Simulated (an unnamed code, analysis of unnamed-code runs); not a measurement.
# V_O (site 2) in Li3VO4 (Pmn2_1): configuration coordinates and capture (+1/0), part 3 of 3

Aim: the energy curves of two charge states of V_O (site 2) in Li3VO4 (Pmn2_1) along the line between their structures, and what follows for transitions and capture. Model: a cell of 64 host atoms with 1 O taken out, both states relaxed beforehand.

unnamed code; plane-wave PAW DFT, r2SCAN; two charge states of a defect supercell on the line between their minima, with what follows for optical transitions and capture.

So far. Step 7 (The coupling): The largest couplings of the defect level to single states of the window: c1 (+1.43 eV) 0.049, v7 (-3.29 eV) 0.037, c3 (+1.49 eV) 0.024, c5 (+1.49 eV) 0.013, c6 (+1.52 eV) 0.012. Step 8 (Masses of the carriers): Second differences of the edge levels at 0.03 Å⁻¹, averaged as inverse masses over directions and degenerate bands, give 7.38 mₑ for electrons and 2.86 mₑ for holes (no spin–orbit coupling). They enter the Sommerfeld factor and the thermal velocity alone.

### Step 9. Capture of an electron, charge +1 to 0

Level of this step: capture-carriers on r2SCAN curves and coupling: multiphonon capture in one effective mode (unnamed code).

The curves, the energy released (gap less level) and the coupling give the rate of capture by emission of many phonons. The lines are broadened by 0.8 of the final state's quantum from a parabola through all points (the command fits its own curves, starred points included); the degeneracy counts equivalent final structures from the two point groups; the ions beyond the cell enter as one more mode, at the host's longitudinal optical energy from its linear-response run.

cc1.electron.yaml

```yaml
curves:
  runs:
    initial: [cc1.qp1_M1.lm0.5.run, cc1.qp1_M1.lm0.25.run, cc1.qp1_M1.l0.run, cc1.qp1_M1.l0.25.run, cc1.qp1_M1.l0.5.run, cc1.qp1_M1.l0.75.run, cc1.qp1_M1.l1.run, cc1.qp1_M1.l1.25.run, cc1.qp1_M1.l1.5.run]
    final: [cc1.q0.lm0.5.run, cc1.q0.lm0.25.run, cc1.q0.l0.run, cc1.q0.l0.25.run, cc1.q0.l0.5.run, cc1.q0.l0.75.run, cc1.q0.l1.run, cc1.q0.l1.25.run, cc1.q0.l1.5.run]
    polar_host:
      electronic_epsilon: 3.24
      static_epsilon: 6.85
      phonon_energy: "88.7 meV"
energy_released: "1.385 eV"
coupling: 0.0253
coupling_at: final
degeneracy: 1
carrier:
  effective_mass: 7.383
  charge_ratio: -1
  epsilon: 6.85
temperatures: [77, 100, 250, 300, 600, 700]
broadening: "26.3 meV"
```

Launch:

```bash
dft capture-carriers cc1.electron.yaml
```

The log of the run:

```text
initial          Q = 1.7126 u^1/2 Å, phonon energy 0.03743 eV, fitted to 0.00707 eV r.m.s.
final            Q = 0.0177 u^1/2 Å, phonon energy 0.03273 eV, fitted to 0.01107 eV r.m.s.
crossing         Q = 5.0868 u^1/2 Å, 1.9080 eV over the initial minimum, past the computed points
off the line     0.0000 u^1/2 Å at the most
beyond the cell  phonon energy 0.08870 eV, Huang–Rhys factor 4.3552, in the rates and not in the crossing
volume           669.96 Å^3
   T (K)   rate (1/s)   Sommerfeld   C (cm^3/s)     σ (cm^2)
    77.0    1.0728e12     1.2735e2    9.1532e-8   4.2032e-14
   100.0    1.0857e12     1.1175e2    8.1282e-8   3.2753e-14
   250.0    1.4264e12     7.0675e1    6.7539e-8   1.7212e-14
   300.0    1.6343e12     6.4517e1    7.0640e-8   1.6434e-14
   600.0    3.5955e12     4.5620e1    1.0989e-7   1.8078e-14
   700.0    4.3934e12     4.2236e1    1.2432e-7   1.8934e-14
note: cc1.qp1_M1.lm0.5.run: stability_check_not_made
note: cc1.qp1_M1.lm0.25.run: stability_check_not_made
note: cc1.qp1_M1.l0.run: stability_check_not_made
note: cc1.qp1_M1.l0.25.run: stability_check_not_made
note: cc1.qp1_M1.l0.5.run: stability_check_not_made
note: cc1.qp1_M1.l0.75.run: stability_check_not_made
note: cc1.qp1_M1.l1.run: stability_check_not_made
note: cc1.qp1_M1.l1.25.run: stability_check_not_made
note: cc1.qp1_M1.l1.5.run: stability_check_not_made
```

The job ended after 0.55 s (4 threads of Intel Xeon Platinum 8488C (Sapphire Rapids), shared host).

The same call with one choice changed, at 300 K:

```tsv
change	C (cm³/s)	ratio to the first
none	7.06e-08	1
curves fitted to degree 4	1.01e-07	1.4
a broadening of 0.5 phonon quanta	6.97e-08	0.99
a broadening of 0.1 phonon quanta (wrong on purpose)	7.56e-08	1.1
the coupling taken at the initial minimum (wrong on purpose)	3.68e-09	0.052
```

### Step 10. Capture of a hole, charge 0 to +1

The curves, the energy released (the level) and the coupling give the rate of capture by emission of many phonons. The lines are broadened by 0.8 of the final state's quantum from a parabola through all points (the command fits its own curves, starred points included); the degeneracy counts equivalent final structures from the two point groups; the ions beyond the cell enter as one more mode, at the host's longitudinal optical energy from its linear-response run.

cc1.hole.yaml

```yaml
curves:
  runs:
    initial: [cc1.q0.lm0.5.run, cc1.q0.lm0.25.run, cc1.q0.l0.run, cc1.q0.l0.25.run, cc1.q0.l0.5.run, cc1.q0.l0.75.run, cc1.q0.l1.run, cc1.q0.l1.25.run, cc1.q0.l1.5.run]
    final: [cc1.qp1_M1.lm0.5.run, cc1.qp1_M1.lm0.25.run, cc1.qp1_M1.l0.run, cc1.qp1_M1.l0.25.run, cc1.qp1_M1.l0.5.run, cc1.qp1_M1.l0.75.run, cc1.qp1_M1.l1.run, cc1.qp1_M1.l1.25.run, cc1.qp1_M1.l1.5.run]
    polar_host:
      electronic_epsilon: 3.24
      static_epsilon: 6.85
      phonon_energy: "88.7 meV"
energy_released: "3.065 eV"
coupling: 0.00526
coupling_at: initial
degeneracy: 1
carrier:
  effective_mass: 2.863
  charge_ratio: 0
  epsilon: 6.85
temperatures: [100, 150, 250, 300, 500, 600]
broadening: "29.5 meV"
```

Launch:

```bash
dft capture-carriers cc1.hole.yaml
```

The log of the run:

```text
initial          Q = 1.7210 u^1/2 Å, phonon energy 0.03273 eV, fitted to 0.01107 eV r.m.s.
final            Q = 0.0261 u^1/2 Å, phonon energy 0.03743 eV, fitted to 0.00707 eV r.m.s.
[...]
off the line     0.0000 u^1/2 Å at the most
[...]
volume           669.96 Å^3
   T (K)   rate (1/s)   Sommerfeld   C (cm^3/s)     σ (cm^2)
   100.0     7.1258e0     1.0000e0   4.7740e-21   1.1979e-27
   150.0     1.4687e1     1.0000e0   9.8398e-21   2.0160e-27
   250.0     1.2999e2     1.0000e0   8.7087e-20   1.3821e-26
   300.0     4.3988e2     1.0000e0   2.9470e-19   4.2695e-26
   500.0     4.0234e4     1.0000e0   2.6955e-17   3.0249e-24
   600.0     2.5018e5     1.0000e0   1.6761e-16   1.7170e-23
note: cc1.qp1_M1.lm0.5.run: stability_check_not_made
note: cc1.qp1_M1.lm0.25.run: stability_check_not_made
note: cc1.qp1_M1.l0.run: stability_check_not_made
note: cc1.qp1_M1.l0.25.run: stability_check_not_made
note: cc1.qp1_M1.l0.5.run: stability_check_not_made
note: cc1.qp1_M1.l0.75.run: stability_check_not_made
note: cc1.qp1_M1.l1.run: stability_check_not_made
note: cc1.qp1_M1.l1.25.run: stability_check_not_made
note: cc1.qp1_M1.l1.5.run: stability_check_not_made
```

The job ended after 0.5 s (4 threads).

The same call with one choice changed, at 300 K:

```tsv
change	C (cm³/s)	ratio to the first
none	2.95e-19	1
curves fitted to degree 4	2.10e-20	0.071
3.465 eV released, off the level's value on purpose (wrong on purpose)	4.40e-22	0.0015
a broadening of 0.1 phonon quanta (wrong on purpose)	2.67e-19	0.90
the coupling taken at the final minimum (wrong on purpose)	1.30e-18	4.4
```

### Step 11. Summary of results

```json
{
  "level (plus 1/0) above the valence top": "3.07 eV",
  "ΔQ": "1.74 amu½ Å",
  "relaxation energy of charge plus 1": "0.47 eV",
  "relaxation energy of charge 0": "0.41 eV",
  "effective phonon of charge 0": "33 meV",
  "Huang–Rhys factor of charge 0": "12.4",
  "vertical level, plus 1 to 0": "3.83 eV above the valence top",
  "vertical level, 0 to plus 1": "2.21 eV above the valence top",
  "coupling to the filled band states v2 v3": "0.0053 eV amu⁻½ Å⁻¹",
  "coupling to the empty band states c1 c2 c3 c4 c5": "0.025 eV amu⁻½ Å⁻¹",
  "capture coefficient for a hole at 300 K": "2.9e-19 cm³/s"
}
```

In words: A change of charge +1/0 moves the atoms by ΔQ = 1.74 amu½ Å and the cell's lattice takes up 0.47 eV (charge +1) and 0.41 eV (charge 0). From the lower to the upper state's minimum the largest moves are about 0.39 Å, by Li20, 2.2 Å from the defect's centre. From the cell's curves alone, an electron falling from the conduction bottom emits at 0.98 eV, and lifting it back takes 1.86 eV. For 0 to +1, the corrected one-particle levels (3.08 and 1.36 eV) miss the vertical level from total energies (2.21 eV) by up to 0.87 eV; r2SCAN's curvature in the occupation and the error of the finite-size corrections both go into that miss. With the corrections the emission is 0.62 eV, not 0.98: the difference comes from what the ions beyond the cell would take up later and the corrections and alignments at the two structures. The electron coefficient changes by a factor of 1.4 with curves fitted to degree 4 and 0.99 with a broadening of 0.5 phonon quanta. The mass of 7.4 mₑ puts the Sommerfeld factor outside its range, so the electron coefficient isn't taken as a result. The hole coefficient changes by a factor of 0.071 with curves fitted to degree 4. Capture of a hole releases 3.06 eV; the fitted curves cross only beyond the computed points (the host's polar mode, which takes up energy too, isn't in these curves), and C is 2.9e-19 cm³/s at 300 K: below radiative capture (about 1e-13 cm³/s). One coordinate stands for all modes. Where the curves cross high up or not at all, a rate falls steeply with the energy released, so the functional's gap error can move it by orders of magnitude. Ions beyond the cell can't answer the change of charge, so relaxation energies and S on the line, which come from uncorrected cell energies, are too small in ionic hosts, in small cells by a factor that can pass two. The runs told in this session's steps took 6 min of wall time together, on 4 threads. Keep in mind: sampling at the zone centre alone can move energies of charged and open-shell states by tenths of an eV or more in cells of this size; r2SCAN makes the gap too small and tends to spread out bound carriers.

[Logs are printed without paths, hosts, clocks, repeated set-up lines and the standing remarks that a program may print on its own settings, such as how far it seeks lower states.]

[Hosts, paths, dates, database ids (printed as entryN), source tags and the programs' standing remarks are cut or masked in the printed files.]

[For some hosts the program warned that the k-mesh of the response run may be too coarse for force constants and the static dielectric constant; such warnings are not shown here.]
